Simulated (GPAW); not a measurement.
# Monolayer HfSeS: surface electronic structure, part 2 of 5

Wanted: the bands by layer, the work function or ionisation potential, and valence spectra of monolayer HfSeS. Spin–orbit coupling is left out of the bands unless a step names it.

GPAW 26.7.0; DFT, LDA, PAW datasets of GPAW, plane waves, scalar-relativistic.

So far, gap on the k-mesh (eV): step 2 (the crystal that the slab is cut from) 0.660.

**3. Relaxation**

System of this step: HfSeS. The cell holds 3 atoms: 1 Se, 1 Hf and 1 S. Its edges and angles: a = 3.702 Å, b = 3.702 Å, c = 17.972 Å, α = 90.0°, β = 90.0°, γ = 120.0°. It derives from HfSeS. How the cell was made: sheets cut from a layered crystal; 1 sheet. Regions: L1, 1 atom (1 Se); L2, 1 atom (1 Hf); L3, 1 atom (1 S). Vacuum lies along c.

Levels and vacuum steps follow bond lengths, so the atoms are relaxed first. A dipole correction cancels the field between unlike faces.

File run.py:

```python
import json
import numpy as np
from ase import Atoms
from ase.parallel import paropen
from gpaw import GPAW, PW, FermiDirac, Mixer, MixerDif, setup_paths
from ase.constraints import FixAtoms
from ase.optimize import BFGS

atoms = Atoms(['Se', 'Hf', 'S'],
              cell=[[3.702041, 0.0, 0.0], [-1.85102, 3.206061, 0.0], [0.0, 0.0, 17.972498]],
              scaled_positions=[[0.333333, 0.666667, 0.582696], [0.0, 0.0, 0.493771], [0.666667, 0.333333, 0.417304]],
              pbc=(True, True, False))
params = dict(mode=PW(420),
              xc='LDA',
              kpts={'size': (6, 6, 1), 'gamma': True},
              occupations=FermiDirac(0.02),
              nbands=-8,
              maxiter=200,
              txt='gs.txt',
              mixer=Mixer(0.05, 8, 80),
              poissonsolver={'dipolelayer': 'xy'})
atoms.calc = calc = GPAW(**params)
opt = BFGS(atoms, trajectory='relax.traj', logfile='relax.log')
done = opt.run(fmax=0.03, steps=45)
atoms.get_potential_energy()
ef = calc.get_fermi_level()
nk, ns = len(calc.get_ibz_k_points()), calc.get_number_of_spins()
out = dict(free=atoms.get_potential_energy(force_consistent=True), ef=ef, nel=calc.get_number_of_electrons(), cell=atoms.cell[:], frac=atoms.get_scaled_positions(wrap=False),
           eig=[[calc.get_eigenvalues(k, s) for k in range(nk)] for s in range(ns)], forces=atoms.get_forces(apply_constraint=False), done=bool(done))
out['v'] = calc.get_electrostatic_potential().mean(axis=(0, 1))
with paropen('out.json', 'w') as f:
    json.dump(out, f, default=lambda a: a.tolist())
```

Started as:

```
$ OMP_NUM_THREADS=1 mpirun -n 4 gpaw python run.py > run.log
```

Numbers of over 12 decimals in the logs are rounded to 6 here.

Output:

```text
__  _  _
 | _ |_)|_||  |
 |__||  | ||/\| - 26.7.0

units:  Angstrom and eV
cores:  4
OpenMP: True

Versions:

Paths:

Git-hashes:

OMP_NUM_THREADS: 1

Environment variables:
  GPAW_CPUPY:          False
  GPAW_DEBUG:          False
  GPAW_MPI_BACKEND:    cgpaw
  GPAW_MPI_OPTIONS:    None
  GPAW_NO_C_EXTENSION: False
  GPAW_NO_GPU_MPI:     False
  GPAW_TRACE:          False
  GPAW_USE_GPUS:       False

Input parameters:
  mode=PW(ecut=420.0),
  kpts=MonkhorstPack(size=(6, 6, 1), gamma=True),
  maxiter=200,
  mixer=Pulay(name='pulay', nmaxold=8, beta=0.05, weight=80, sigma=0.015, g_ss=None),
  nbands=-8,
  occupations=Occupations(name='fermi-dirac', width=0.02, fixmagmom=False),
  poissonsolver=PoissonSolver(dipolelayer='xy'),
  xc=XC(name='LDA')

Diagonalizing LCAO Hamiltonian
Converting LCAO to pw mode

        Se

       Hf
            S

Atoms  # Å, Bohr magnetons
|   | symbol |         x |        y |         z |    initial magnetic moments |
|---|--------|-----------|----------|-----------|-----------------------------|
| 0 |     Se | -0.000002 | 2.137375 | 10.472503 | ( 0.0000,  0.0000,  0.0000) |
| 1 |     Hf |  0.000000 | 0.000000 |  8.874298 | ( 0.0000,  0.0000,  0.0000) |
| 2 |      S |  1.851023 | 1.068686 |  7.499995 | ( 0.0000,  0.0000,  0.0000) |

Unit cell  # Å
| periodic |         x |        y |         z |   lengths |     angles |
|----------|-----------|----------|-----------|-----------|------------|
|      yes |  3.702041 | 0.000000 |  0.000000 |  3.702041 |  90.000000 |
|      yes | -1.851020 | 3.206061 |  0.000000 |  3.702040 |  90.000000 |
|       no |  0.000000 | 0.000000 | 17.972498 | 17.972498 | 119.999998 |

Number of symmetries: 1
Symmetry operations  # r_c * U_cc + t_c -> r_c
|   | kind |            matrix            |
|---|------|------------------------------|
| 0 |  E   |  1, 0, 0,  0, 1, 0,  0, 0, 1 |

BZ-sampling:
  Number of BZ points: 36
  Number of IBZ points: 20

  Monkhorst-Pack size: [6, 6, 1]
  Monkhorst-Pack shift: [0.083333, 0.083333, 0.0]

K-points  # in reciprocal-cell coordinates
|     |                                coordinates |     weight |
|-----|--------------------------------------------|------------|
|   0 | (  0.00000000,   0.00000000,   0.00000000) | 0.02777778 |
|   1 | (  0.00000000,   0.16666667,   0.00000000) | 0.05555556 |
|   2 | (  0.00000000,   0.33333333,   0.00000000) | 0.05555556 |
|   3 | (  0.00000000,   0.50000000,   0.00000000) | 0.02777778 |
|   4 | (  0.16666667,  -0.33333333,   0.00000000) | 0.05555556 |
|   5 | (  0.16666667,  -0.16666667,   0.00000000) | 0.05555556 |
|   6 | (  0.16666667,   0.00000000,   0.00000000) | 0.05555556 |
|   7 | (  0.16666667,   0.16666667,   0.00000000) | 0.05555556 |
|   8 | (  0.16666667,   0.33333333,   0.00000000) | 0.05555556 |
|   9 | (  0.16666667,   0.50000000,   0.00000000) | 0.05555556 |
| ... |                                            |            |
|  19 | (  0.50000000,   0.50000000,   0.00000000) | 0.02777778 |

Plane wave coefficients: 4182
Cutoff: 420.0 eV

Spin-components: 1 (collinear spins)
Bands:           20
Projectors:      16
Spin-degeneracy: 2
Datatype:        complex128

  Storage: CPU
  Wave functions: 26_732_800 bytes (6_683_200 per core)
  Projectors: 37_425_920 bytes (9_356_480 per core)

Parallelization:
  kpt:    4
  domain: 1
  band:   1

Density:
  Valence electrons: 24.0
  Components: 1
  Grid points: [18 18 90]
  Charge: 0.0  # |e|

Potential:
  Grid points: [18 18 90]

species:
  Se:
    name:    Selenium
    Z:       34.0
    valence: 6
    core:    28
    charge:  0.0  # [|e|]
    file:    Se.LDA.gz
    compensation charges:
      type: gauss
      rc: 0.27  # [Å]
      lmax: 2
    cutoffs:
      filter: 1.77  # [Å]
      core: 2.67  # [Å]
    projectors
    | kind |    occ | energy [eV] | rcut [Å] |
    |------|--------|-------------|----------|
    |   4s |  2.000 |     -17.472 |    0.847 |
    |   4p |  4.000 |      -6.656 |    1.005 |
    |    s |        |       9.739 |    0.847 |
    |    p |        |      20.555 |    1.005 |
    |    d |        |       0.000 |    0.847 |

    Using partial waves for Se as LCAO basis

  Hf:
    name:    Hafnium
    Z:       72.0
    valence: 12
    core:    60
    charge:  0.0  # [|e|]
    file:    Hf.LDA.gz
    compensation charges:
      type: gauss
      rc: 0.41  # [Å]
      lmax: 2
    cutoffs:
      filter: 2.36  # [Å]
      core: 4.02  # [Å]
    projectors
    | kind |    occ | energy [eV] | rcut [Å] |
    |------|--------|-------------|----------|
    |   5s |  2.000 |     -66.988 |    1.397 |
    |   6s |  2.000 |      -5.250 |    1.397 |
    |   5p |  6.000 |     -35.740 |    1.307 |
    |   6p |  0.000 |      -1.470 |    1.307 |
    |   5d |  2.000 |      -2.880 |    1.334 |
    |    d |        |      24.331 |    1.334 |

    Using partial waves for Hf as LCAO basis

  S:
    name:    Sulfur
    Z:       16.0
    valence: 6
    core:    10
    charge:  0.0  # [|e|]
    file:    S.LDA.gz
    compensation charges:
      type: gauss
      rc: 0.24  # [Å]
      lmax: 2
    cutoffs:
      filter: 1.77  # [Å]
      core: 1.66  # [Å]
    projectors
    | kind |    occ | energy [eV] | rcut [Å] |
    |------|--------|-------------|----------|
    |   3s |  2.000 |     -17.278 |    0.974 |
    |   3p |  4.000 |      -7.106 |    0.979 |
    |    s |        |       9.933 |    0.974 |
    |    p |        |      20.105 |    0.979 |
    |    d |        |       0.000 |    0.900 |

    Using partial waves for S as LCAO basis

Reference energy: -486483.086072  # eV

eigensolver:
  PPCG
  Converge bands: occupied
  niter=2

density mixing:
  Pulay-Mixer
  Linear mixing parameters: 0.05
  Old densities: 8
  Fourier metric: weight=80, sigma=0.015

occupation numbers:
  Fermi-Dirac:
    width: 0.0200  # eV

<gpaw.new.pw.poisson.DipoleLayerPWPoissonSolver object at 0x5080d9d74140>
xc functional:
  name: None

Initialization done in: 1.092 s

convergence criteria:
- Maximum [total energy] change in last 3 cyles: 0.0005 eV / valence electron
- Maximum integral of absolute [dens]ity change: 0.0001 electrons / valence electron
- Maximum integral of absolute [eigenst]ate change: 4e-08 eV^2 / valence electron
maximum number of iterations: 200

SCF iterations
|iter     |     time |      energy | eigst |  dens |
|---------|----------|-------------|-------|-------|
|iter:   1|       0s |  -22.057242 | -0.14 |       |
|iter:   2|       1s |  -21.898677 | -1.69 | -1.04 |
|iter:   3|       2s |  -21.400402 | -1.45 | -1.09 |
|iter:   4|       3s |  -21.359723 | -2.40 | -1.39 |
[...]
Energy contributions:
  Kinetic:          19.216714
  Coulomb:         -21.605564
  Zero:             -0.445879
  External:          0.000000
  Xc:              -18.501400
  Entropy:          -0.000000
  Spinorbit:         0.000000
  ----------------------------
  Free energy:     -21.336129
  Extrapolated:    -21.336129

dipole moment: (6.261095, 11.960785, -0.003811)  # |e|*Ang

Fermi level: -1.811
Eigenvalues  # (at kpt = [0.000, 0.000, 0.000])
| band index |      eig [eV] | occ [0-2] |
|------------|---------------|-----------|
[...]
|        ... |               |           |
[...]
Gap: 0.774 eV
Transition (v -> c):
  (s=0, k=0, n=11, [0.00, 0.00, 0.00]) -> (s=0, k=19, n=12, [0.50, 0.50, 0.00])
Direct/indirect transitions are different
Direct gap: 1.487 eV
Transition at: (s=0, k=0, n=11, [0.00, 0.00, 0.00])
vacuum-level: 3.818  # V
Workfunctions: 5.657, 5.602 eV (top, bottom)

Forces  # eV/Ang
|        x |        y |        z |
|----------|----------|----------|
|  0.00001 | -0.00000 | -0.24993 |  # Se   0
|  0.00000 | -0.00000 | -0.03852 |  # Hf   1
| -0.00001 |  0.00001 |  0.28722 |  # S    2

Force computation time: 0.073  # s

        Se

       Hf
            S

Atoms  # Å, Bohr magnetons
|   | symbol |         x |         y |         z |    initial magnetic moments |
|---|--------|-----------|-----------|-----------|-----------------------------|
| 0 |     Se | -0.000000 |  2.137375 | 10.438762 | ( 0.0000,  0.0000,  0.0000) |
| 1 |     Hf |  0.000000 | -0.000001 |  8.868940 | ( 0.0000,  0.0000,  0.0000) |
| 2 |      S |  1.851021 |  1.068687 |  7.538854 | ( 0.0000,  0.0000,  0.0000) |

Unit cell  # Å
| periodic |         x |        y |         z |   lengths |     angles |
|----------|-----------|----------|-----------|-----------|------------|
|      yes |  3.702041 | 0.000000 |  0.000000 |  3.702041 |  90.000000 |
|      yes | -1.851020 | 3.206061 |  0.000000 |  3.702040 |  90.000000 |
|       no |  0.000000 | 0.000000 | 17.972498 | 17.972498 | 119.999998 |

Initialization done in: 0.145 s

convergence criteria:
- Maximum [total energy] change in last 3 cyles: 0.0005 eV / valence electron
- Maximum integral of absolute [dens]ity change: 0.0001 electrons / valence electron
- Maximum integral of absolute [eigenst]ate change: 4e-08 eV^2 / valence electron
maximum number of iterations: 200

SCF iterations
|iter     |     time |      energy | eigst |  dens |
|---------|----------|-------------|-------|-------|
|iter:   1|      20s |  -21.398163 | -2.10 |       |
|iter:   2|      21s |  -21.382614 | -3.67 | -1.93 |
|iter:   3|      22s |  -21.356897 | -2.98 | -2.03 |
|iter:   4|      22s |  -21.348165 | -3.31 | -2.32 |
|iter:   5|      23s |  -21.344647 | -3.70 | -2.55 |
|iter:   6|      24s |  -21.342520c| -4.04 | -2.55 |
|iter:   7|      25s |  -21.341812c| -4.18 | -2.72 |
|iter:   8|      25s |  -21.341755c| -5.43 | -3.11 |
|iter:   9|      26s |  -21.341740c| -5.65 | -3.30 |
|iter:  10|      27s |  -21.341736c| -6.88 | -3.79 |
|iter:  11|      28s |  -21.341735c| -6.93 | -4.03c|
|iter:  12|      28s |  -21.341735c| -7.45c| -4.47c|

Converged in 12 steps
SCF loop duration: 8.770 s (0.731 s/step)
Energy contributions relative to reference atoms: (reference = -486483.086072)

Energy contributions:
  Kinetic:          22.892500
  Coulomb:         -24.661907
  Zero:             -0.448416
  External:          0.000000
  Xc:              -19.123913
  Entropy:          -0.000000
  Spinorbit:         0.000000
  ----------------------------
  Free energy:     -21.341735
  Extrapolated:    -21.341735

dipole moment: (6.257682, 11.958667, -0.008171)  # |e|*Ang

Fermi level: -1.777
Eigenvalues  # (at kpt = [0.000, 0.000, 0.000])
| band index |      eig [eV] | occ [0-2] |
|------------|---------------|-----------|
[...]
|        ... |               |           |
[...]
Gap: 0.854 eV
Transition (v -> c):
  (s=0, k=0, n=11, [0.00, 0.00, 0.00]) -> (s=0, k=19, n=12, [0.50, 0.50, 0.00])
Direct/indirect transitions are different
Direct gap: 1.479 eV
Transition at: (s=0, k=0, n=11, [0.00, 0.00, 0.00])
vacuum-level: 3.811  # V
Workfunctions: 5.649, 5.527 eV (top, bottom)

Forces  # eV/Ang
|        x |        y |        z |
|----------|----------|----------|
|  0.00000 | -0.00000 |  0.06742 |  # Se   0
| -0.00000 | -0.00000 |  0.04978 |  # Hf   1
| -0.00000 |  0.00000 | -0.11325 |  # S    2

Force computation time: 0.074  # s

        Se

       Hf
            S

Atoms  # Å, Bohr magnetons
|   | symbol |         x |         y |         z |    initial magnetic moments |
|---|--------|-----------|-----------|-----------|-----------------------------|
| 0 |     Se | -0.000000 |  2.137375 | 10.446238 | ( 0.0000,  0.0000,  0.0000) |
| 1 |     Hf |  0.000000 | -0.000001 |  8.870508 | ( 0.0000,  0.0000,  0.0000) |
| 2 |      S |  1.851021 |  1.068687 |  7.529885 | ( 0.0000,  0.0000,  0.0000) |

Unit cell  # Å
| periodic |         x |        y |         z |   lengths |     angles |
|----------|-----------|----------|-----------|-----------|------------|
|      yes |  3.702041 | 0.000000 |  0.000000 |  3.702041 |  90.000000 |
|      yes | -1.851020 | 3.206061 |  0.000000 |  3.702040 |  90.000000 |
|       no |  0.000000 | 0.000000 | 17.972498 | 17.972498 | 119.999998 |

Initialization done in: 0.145 s

convergence criteria:
- Maximum [total energy] change in last 3 cyles: 0.0005 eV / valence electron
- Maximum integral of absolute [dens]ity change: 0.0001 electrons / valence electron
- Maximum integral of absolute [eigenst]ate change: 4e-08 eV^2 / valence electron
maximum number of iterations: 200

SCF iterations
|iter     |     time |      energy | eigst |  dens |
|---------|----------|-------------|-------|-------|
|iter:   1|      29s |  -21.346316c| -3.26 |       |
|iter:   2|      30s |  -21.345209c| -4.80 | -2.51 |
|iter:   3|      30s |  -21.343619c| -4.29 | -2.62 |
|iter:   4|      31s |  -21.342945c| -4.40 | -2.89 |
|iter:   5|      32s |  -21.342691c| -4.84 | -3.11 |
|iter:   6|      33s |  -21.342579c| -5.36 | -3.22 |
|iter:   7|      34s |  -21.342530c| -5.57 | -3.31 |
|iter:   8|      34s |  -21.342529c| -6.75 | -3.78 |
|iter:   9|      35s |  -21.342528c| -7.05 | -3.88 |
|iter:  10|      36s |  -21.342528c| -7.99c| -4.42c|

Converged in 10 steps
SCF loop duration: 7.557 s (0.756 s/step)
Energy contributions relative to reference atoms: (reference = -486483.086072)

Energy contributions:
  Kinetic:          21.906512
  Coulomb:         -23.840282
  Zero:             -0.447756
  External:          0.000000
  Xc:              -18.961001
  Entropy:          -0.000000
  Spinorbit:         0.000000
  ----------------------------
  Free energy:     -21.342528
  Extrapolated:    -21.342528

dipole moment: (6.258792, 11.959267, -0.006350)  # |e|*Ang

Fermi level: -1.796
Eigenvalues  # (at kpt = [0.000, 0.000, 0.000])
| band index |      eig [eV] | occ [0-2] |
|------------|---------------|-----------|
[...]
|        ... |               |           |
[...]
|         12 |        -0.724 |     0.000 |
|         13 |        -0.724 |     0.000 |
|         14 |         0.057 |     0.000 |
|         15 |         2.414 |     0.000 |
|         16 |         3.216 |     0.000 |
|         17 |         3.216 |     0.000 |
|         18 |         3.263 |     0.000 |
|         19 |         3.554 |     0.000 |

Gap: 0.834 eV
Transition (v -> c):
  (s=0, k=0, n=11, [0.00, 0.00, 0.00]) -> (s=0, k=19, n=12, [0.50, 0.50, 0.00])
Direct/indirect transitions are different
Direct gap: 1.483 eV
Transition at: (s=0, k=0, n=11, [0.00, 0.00, 0.00])
vacuum-level: 3.813  # V
Workfunctions: 5.659, 5.558 eV (top, bottom)

Forces  # eV/Ang
|        x |        y |        z |
|----------|----------|----------|
|  0.00000 | -0.00000 | -0.00796 |  # Se   0
| -0.00000 | -0.00000 |  0.01870 |  # Hf   1
| -0.00000 |  0.00000 | -0.00721 |  # S    2

Force computation time: 0.073  # s
```

It took 39 s on 4 MPI ranks of Arm Neoverse V1, shared host; 2.6 min of CPU time.

Relaxation path:

```
step  energy less that of the first step (eV)  largest force (eV/Å)
   1                                   0.0000                0.3281
   2                                  -0.0026                0.2872
   3                                  -0.0082                0.1132
   4                                  -0.0090                0.0187
```

The atoms that moved most (Å):

```
atom     dx     dy      dz  length
  S3  0.000  0.000   0.030   0.030
 Se1  0.000  0.000  -0.026   0.026
```

The relaxed structure:

```cif
data_structure
_symmetry_space_group_name_H-M 'P 1'
_symmetry_Int_Tables_number 1
_cell_length_a 3.7020
_cell_length_b 3.7020
_cell_length_c 17.9725
_cell_angle_alpha 90.000
_cell_angle_beta 90.000
_cell_angle_gamma 120.000
_cell_volume 213.32
loop_
_atom_site_label
_atom_site_type_symbol
_atom_site_fract_x
_atom_site_fract_y
_atom_site_fract_z
_atom_site_occupancy
Se1 Se 0.33333 0.66667 0.58123 1
Hf2 Hf 0.00000 0.00000 0.49356 1
S3 S 0.66667 0.33333 0.41897 1
```

Numbers from this step:

```yaml
free_energy: -21.34 eV
fermi_energy: -1.796 eV
gap_on_the_k_mesh: 0.8342 eV
ionisation_potential_upper_face: 6.071 eV
upper_vacuum_level_less_the_lowest_empty_level_kohn_sham_affinity: 5.236 eV
ionisation_potential_lower_face: 5.969 eV
```

The relaxation ends 3.0 meV an atom lower, with a reported largest force of 0.019 eV/Å.

(Part 2 of 5 ends here.)

[Logs are printed without paths, hosts, clocks, repeated set-up lines and the standing remarks that a program may print on its own settings, such as how far it seeks lower states.]

[Hosts, paths, dates, database ids (printed as entryN), source tags and the programs' standing remarks are cut or masked in the printed files.]

[Maps of the electrostatic potential energy from the unnamed code leave out the sawtooth potential of an applied field or a dipole correction, so their vacuum need not be flat; work functions include it.]
